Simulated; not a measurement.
# Nb (Im-3m): ballistic conductance

Is Nb (Im-3m) a good ballistic conductor?

Program: an electronic-structure code. Level of theory: plane-wave DFT, PBE, PAW files; ballistic transport by layer matching (Landauer), zero bias. Results are calculated unless marked as measured.

### Step 1. The starting structure

The structure is cubic, space group Im-3m (No. 229). Conventional cell: a = 3.306 Å, b = 3.306 Å, c = 3.306 Å, α = 90.00°, β = 90.00°, γ = 90.00°. Nearest to Nb lie 8 Nb at 2.86 Å.

### Step 2. Ground state

A single point of the primitive cell comes first: the pressure and the density of states show where the cell and the Fermi level stand, and the states by energy give velocity sums over the whole Fermi surface.

Input file input.yaml:

```yaml
crystal:
  lattice:
    - [-1.65315, 1.65315, 1.65315]
    - [1.65315, -1.65315, 1.65315]
    - [1.65315, 1.65315, -1.65315]
  atoms:
    - { symbol: Nb, position: [0.0, 0.0, 0.0] }
hamiltonian:
  xc: pbe
scf:
  occupations: { method: fermi_dirac, width: 0.1 }
kpoints:
  mp_grid: { grid: [17, 17, 17] }
output:
  states_by_energy: { minimum_broadening: 0.025 }
  dos: { projected: false, e_range: [-8, 6], de: 0.05 }
  forces: true
  stress: true
```

Started as:

```console
$ dft run input.yaml --threads 8 --pin off --max-ram 14336MiB --backend cpu --events-out ev --progress --plain --runs-dir out
```

Numbers of over 12 decimals in the logs are rounded to 6 here.

Log:

```text
Engine: dft, aarch64-unknown-linux-gnu
Pseudopotentials: kind: paw
Pseudopotential: Nb, paw, valence charge 13, recommended cutoff 420 eV (normal), Nb.paw
Functional definition: PBE
  parameter kappa = 0.804
  parameter beta = 0.066725
  exchange = pbe_x(kappa = kappa, mu = beta*pi^2/3)
  correlation = pbe_c(beta = beta)
Crystal: 1 atoms, lattice volume = 18.072 Å³
Basis set: ecut = 420 eV, 369 PW (Γ), exchange–correlation on 40×40×40 points (8 copies of the dense FFT grid, shifted against one another)
Bands: 11, of which v1, the nominal top of the filled ones, is band 7 counted from 1 (6 counted from 0)
Symmetry: 48 space group operations
Space group: Im-3m (ITA 229), of the structure as read, at distance tolerance 2.6e-5 Å
k-points: 165 of 4913
Non-local potential: Nb, projectors of the file, l = 0: 3, l = 1: 2, l = 2: 2, l = 3: 1
PAW form: soft (Blöchl's): semilocal exchange-correlation on the pseudo side does not see the compensation charge
PAW one-centre angular grid: Nb, 590 points (default); XC on 64 Gauss nodes
Initial density: superposition of atomic densities (neutral atoms: chi_scale 0, normalization atom), corrected by the library's trained network
Initial wavefunctions: pseudopotential atomic-orbital guess
Functional: x = pbe(κ = 0.804, μ = 0.219515), c = pbe(β = 0.066725)
SCF iter   1: F=—  HF=-4552.308485 eV  |F-HF|=—  |Δ(HF+E_count)|=         —  Δρ=3.43e-3  dr2=1.59e-3  ethr=1.77e-3  ⟨swp⟩=5.0  Hψ=10485  notcnv=0
preconditioner: auto → none  [metal: Δε(μ)=0.023 eV  Ē_g=7.598 eV  σ=0.100 eV  W_gap=0.06  n_scr=0 (ndim 8)  ℏωp=19.5 eV  f_vac=0.000  D(μ)=1.52/eV (n_scr^D=18)]
SCF iter   2: F=—  HF=-4552.308201 eV  |F-HF|=—  |Δ(HF+E_count)|=   2.84e-4  Δρ=1.38e-3  dr2=1.61e-4  ethr=1.22e-5  ⟨swp⟩=2.3  Hψ=3871  notcnv=0
SCF iter   3: F=—  HF=-4552.308216 eV  |F-HF|=—  |Δ(HF+E_count)|=   1.55e-5  Δρ=4.26e-4  dr2=1.65e-5  ethr=1.24e-6  ⟨swp⟩=1.0  Hψ=1807  notcnv=0
SCF iter   4: F=—  HF=-4552.308218 eV  |F-HF|=—  |Δ(HF+E_count)|=   2.21e-6  Δρ=2.98e-5  dr2=4.09e-8  ethr=1.27e-7  ⟨swp⟩=1.0  Hψ=1807  notcnv=0
iter 5 did not close the SCF: its close was put off for the readings that it lacked (scf_convergence_deferred on its scf_iter line)
SCF iter   5: F=-4552.308218 eV  HF=-4552.308218 eV  |F-HF|=1.36e-10  |Δ(HF+E_count)|=   3.52e-8  Δρ=3.02e-6  dr2=5.66e-10  ethr=3.15e-10  ⟨swp⟩=2.1  Hψ=2892  notcnv=0
SCF iter   6: F=-4552.308218 eV  HF=-4552.308218 eV  |F-HF|=1.46e-11  |Δ(HF+E_count)|=  1.16e-10  Δρ=6.67e-7  dr2=1.69e-11  ethr=4.35e-12  ⟨swp⟩=1.1  Hψ=5120  notcnv=0
SCF 1 converged in 6 iterations: F = -4552.308218 eV  dr2 = 1.69e-11
  greatest PAW one-centre occupation: 0.998 electrons in one spin orbital (limit 2), on the Nb atom at site 0 (counted from 0), in its partial waves of l = 0
NSCF: frozen V_eff on 8 k-points
SCF converged after 6 iterations
Free energy (F): -4552.308218 eV
Harris-Foulkes:  -4552.308218 eV  (|F-HF|=1.46e-11)
Internal energy: -4552.258850 eV  (E = F + TS)
E sigma→0 (E₀):  -4552.283534 eV
Entropy (-TS):   -0.049369 eV (-49.369 meV/atom)
Fermi energy:    17.725715 eV
--- Per-component energies (eV) ---
  E_band       = -68.177095
  E_kinetic    = 395.155851
  E_local      = -695.428399  (includes V_loc(G=0)·N_el)
  E_nonlocal   = 119.933596
  E_hartree    = 216.524843
  E_xc         = -175.717540
  E_vxc        = -213.190418  (∫ρ·V_xc dr)
  E_paw        = -3073.432454  (= ΣΔE_a)
  E_vpaw       = -107.697429  (= ΣTr[D̂ρ^β])
  E_aug_tail   = 0.000005  (compensation charges beyond the density's cutoff)
  E_ewald      = -1339.294753
  E_smearing   = -0.049369  (= −TS)
  E_closure    = 0.000000  (closes the sum)
  Σ components = -4552.308218   (vs F -4552.308218, Δ=0.00e0)
--- Forces (eV/Å), atoms counted from 1 ---
  atom   1  Nb    -0.00000000    -0.00000000    -0.00000000
  max |Σ_I F_I| component: 4.42e-32 eV/Å
--- Stress (GPa, compression-positive) ---
        0.709467      -0.000000       0.000000
        0.000000       0.709467       0.000000
       -0.000000       0.000000       0.709467
  P = ⅓ Tr σ = 0.7095 GPa (7.095 kbar)
--- Band table (eV; the first three rows and the last of 165) ---
  k-point 0: bands = [... 3 lower, -11.9462, 11.8060, 18.0765, 18.0765, 18.0765, 20.9748, 20.9748, 31.8352]
  k-point 1: bands = [... 3 lower, -11.9466, 11.9486, 17.9883, 18.0562, 18.2129, 20.8376, 20.9750, 31.9528]
  k-point 2: bands = [... 3 lower, -11.9477, 12.3551, 17.7468, 17.9674, 18.6163, 20.5563, 20.9835, 32.2339]
  k-point 164: bands = [... 3 lower, -12.8587, 14.0430, 14.0666, 23.0111, 23.0111, 23.2271, 26.5596, 27.1115]
```

Run time: 14 s. Hardware: 8 threads of Arm Neoverse V2, shared host; peak memory 0.85 GiB; 1.7 min of CPU time.

Numbers from this step:

```yaml
free_energy: -4552.3082 eV
energy_at_zero_smearing: -4552.2835 eV
fermi_energy: 17.73 eV
pressure: 0.7095 GPa
```

The density of states has structure finer than the step of the table below, so its rows give means over 0.5 eV, whole bins alone (the curve runs from -8 to 3.75 eV). Peaks (eV: height): -2.70: 1.54, -1.40: 2.68, -0.25: 2.69, 3.25: 1.76.

Cut short of the highest computed levels, where the bands run out. Table of density of states by energy, zero at the Fermi level; means over each step:

```
energy (eV)  density of states (states/eV a cell)
       -6.5                                     0
       -6.0                               0.00405
       -5.5                                0.0436
       -5.0                                0.0774
       -4.5                                 0.115
       -4.0                                 0.177
       -3.5                                 0.773
       -3.0                                  1.18
       -2.5                                  1.46
       -2.0                                 0.644
       -1.5                                  1.83
       -1.0                                  1.32
       -0.5                                  1.41
        0.0                                  1.69
        0.5                                 0.607
        1.0                                 0.456
        1.5                                 0.550
        2.0                                 0.918
        2.5                                  1.13
        3.0                                  1.36
        3.5                                  1.39
```

The pressure of 0.71 GPa shows that this functional would expand the cell, by an amount that the stiffness sets; the lattice is kept as given.

### Step 3. Current along the normal of (100)

The cell is set up so that its first two vectors span the (100) plane. A perfect crystal passes every channel, so the count of right-moving states at the Fermi level is the result. The mesh across the current, 26×26, is finer than the density's, because channels open and close sharply across the zone. Energies from -0.27 to 0.27 eV in steps of 0.036 eV cover the slope of the Fermi function at 300 K, so the program can form a conductance.

System of this step: Nb. Symmetry: Im-3m, No. 229, cubic system. The conventional cell has a = 3.306 Å, b = 3.306 Å, c = 3.306 Å, α = 90.00°, β = 90.00°, γ = 90.00°. Nearest to Nb lie 8 Nb at 2.86 Å. built on the (1 0 0) plane.

Input file input.yaml:

```yaml
crystal:
  lattice:
    - [3.3063, 0.0, 0.0]
    - [0.0, 3.3063, 0.0]
    - [0.0, 0.0, 3.3063]
  atoms:
    - { symbol: Nb, position: [0.0, 0.0, 0.0] }
    - { symbol: Nb, position: [0.5, 0.5, 0.5] }
hamiltonian:
  xc: pbe
scf:
  occupations: { method: fermi_dirac, width: 0.1 }
kpoints:
  mp_grid: { grid: [12, 12, 12] }
output:
  transmission:
    leads: [[0, 0]]
    kmesh: [26, 26]
    e_range: [-0.27, 0.27]
    de: 0.036
```

Log:

```text
[...]
Crystal: 2 atoms, lattice volume = 36.143 Å³
Basis set: ecut = 420 eV, 739 PW (Γ)
Bands: 17, of which v1, the nominal top of the filled ones, is band 13 counted from 1 (12 counted from 0)
Symmetry: 96 space group operations
[...]
k-points: 84 of 1728
[...]
SCF iter   1: F=—  HF=-9104.617714 eV  |F-HF|=—  |Δ(HF+E_count)|=         —  Δρ=3.53e-3  dr2=3.50e-3  ethr=1.77e-3  ⟨swp⟩=5.1  Hψ=6266  notcnv=0
[...]
SCF iter   6: F=-9104.617230 eV  HF=-9104.617230 eV  |F-HF|=1.59e-9  |Δ(HF+E_count)|=   2.48e-8  Δρ=2.79e-6  dr2=1.93e-9  ethr=2.28e-10  ⟨swp⟩=1.0  Hψ=4085  notcnv=0
SCF 1 converged in 6 iterations: F = -9104.617230 eV  dr2 = 1.93e-9
[...]
transmission: 55 of 525 steps passed
transmission: 105 of 525 steps passed
[...]
transmission: 525 of 525 steps passed
SCF converged after 6 iterations
Free energy (F): -9104.617230 eV
[...]
Internal energy: -9104.520868 eV  (E = F + TS)
E sigma→0 (E₀):  -9104.569049 eV
Entropy (-TS):   -0.096362 eV (-48.181 meV/atom)
Fermi energy:    17.729343 eV
[...]
--- Band table (eV; the first three rows and the last of 84) ---
  k-point 0: bands = [... 9 lower, 14.0042, 14.0042, 18.0754, 18.0754, 18.0754, 20.9737, 20.9737, 23.2931]
  k-point 1: bands = [... 9 lower, 14.0811, 14.1272, 18.0593, 18.0593, 18.1397, 20.7546, 21.0474, 22.7699]
  k-point 2: bands = [... 9 lower, 14.3105, 14.4677, 18.0288, 18.0288, 18.3311, 20.1638, 21.2575, 21.7757]
  k-point 83: bands = [... 9 lower, 16.6204, 16.6204, 16.6204, 16.6204, 16.6204, 21.8172, 21.8172, 21.8172]
--- Transmission ---
  basis      : 97 plane waves across, 5 finite elements along
  points     : 105, standing for a mesh of 26 x 26
  filling    : by the input's occupations and mesh, since the crystals that have channels conduct as metals do. If one of these is a semiconductor, that mesh has misplaced its level
  energies   : 16 from -0.270000 to 0.270000 eV about the Fermi level, 0.036000 eV apart; the leads are filled to 0.000000 eV, and channels, transmission and decay are at 0.018000 eV
  crystal 0  : Nb2, at the sites [0, 0], period 3.3063 Å: whole cells are its period
    offset         : up to 0.0000 Å between an atom of the period and one for which it stands
    filled         : 23.0 meV over the level at which it is neutral
    channels       : 2.631657e0 a spin
    conductance    : 1.9096e15 S/m² at 300 K; may be off by some 0.0 % by where its bands' edges are placed, 3.0 % from the k-mesh, 2.4 % from the distance to neutral
```

Run time: 34 s. Hardware: 8 threads; peak memory 0.44 GiB; 2.9 min of CPU time.

This step gave:

```
free energy                                : -9104.6172 eV
energy at zero smearing                    : -9104.5690 eV
cell area                                  : 10.93 Å²
ballistic conductance of the lead          : 1.91e15 S/m²
estimated errors of the lead's conductance : 0, 3, 2.4 % (band edges, k-mesh, distance from neutral)
lead conductance per cell                  : 2.694 G₀
```

Per spin. The open channels, zone mean, lead by energy, zero at the Fermi level:

| energy (eV) | open channels, zone mean, lead |
| --- | --- |
| -0.270 | 3.39 |
| -0.234 | 3.32 |
| -0.198 | 3.23 |
| -0.162 | 3.11 |
| -0.126 | 3.00 |
| -0.090 | 2.89 |
| -0.054 | 2.85 |
| -0.018 | 2.74 |
| 0.018 | 2.63 |
| 0.054 | 2.57 |
| 0.090 | 2.47 |
| 0.126 | 2.38 |
| 0.162 | 2.24 |
| 0.198 | 2.20 |
| 0.234 | 2.13 |
| 0.270 | 1.95 |

Open channels over k1 and k2. At -0.0180 eV from the Fermi level (the log's summary may quote the solved energy on the other side of it).

Ten even steps from '0' (1.00) to '9' (5.00):
```
22222752257777777522572222
22222252559777779552522222
22222052555799975552502222
22220005555999995555000222
77200020055999995500200027
25550200002999992000020555
22225000022555552200005222
22555000222555552220005552
25555502222555552222055555
77955522225555555222255597
77779995555500055555999777
77799995555000005555999977
77799995555000005555999977
77799995555000005555999977
77779995555500055555999777
77955522225555555222255597
25555502222555552222055555
22555000222555552220005552
22225000022555552200005222
25550200002999992000020555
77200020055999995500200027
22220005555999995555000222
22222052555799975552502222
22222252559777779552522222
22222752257777777522572222
22222722227777777222272222
```
Columns: k1 (b1) from -0.5 to 0.462; rows upwards: k2 (b2) from -0.5 to 0.462.

K parallel (0, 0); listed up to 1.5 Å⁻¹. Im kz of the slowest decaying states against energy, zero at the Fermi level:

```
energy (eV)  decay 1 (Å⁻¹)  decay 2 (Å⁻¹)  decay 3 (Å⁻¹)  decay 4 (Å⁻¹)
     -0.270          0.374          0.486          0.503          0.972
     -0.234          0.376          0.472          0.491          0.968
     -0.198          0.378          0.457          0.479          0.963
     -0.162          0.379          0.442          0.465          0.958
     -0.126          0.381          0.426          0.451          0.954
     -0.090          0.383          0.410          0.436          0.949
     -0.054          0.385          0.393          0.420          0.944
     -0.018          0.375          0.386          0.403          0.940
      0.018          0.356          0.385          0.388          0.935
      0.054          0.336          0.364          0.389          0.930
      0.090          0.315          0.342          0.391          0.925
      0.126          0.292          0.317          0.392          0.921
      0.162          0.267          0.287          0.393          0.916
      0.198          0.240          0.251          0.395          0.911
      0.234          0.204          0.209          0.396          0.906
      0.270          0.132          0.172          0.397          0.901
```

The program's largest error estimate for it is 3 %, from the k-mesh.

By hand: G/A = G0 N/A = 7.748×10⁻⁵ S × 2.694 / 10.93×10⁻²⁰ m² = 1.91×10¹⁵ S/m², with N the thermal mean of the channels per spin.

[end of part 1 of 3]

[Logs are printed without paths, hosts, clocks, repeated set-up lines and the standing remarks that a program may print on its own settings, such as how far it seeks lower states.]

[Hosts, paths, dates, database ids (printed as entryN), source tags and the programs' standing remarks are cut or masked in the printed files.]
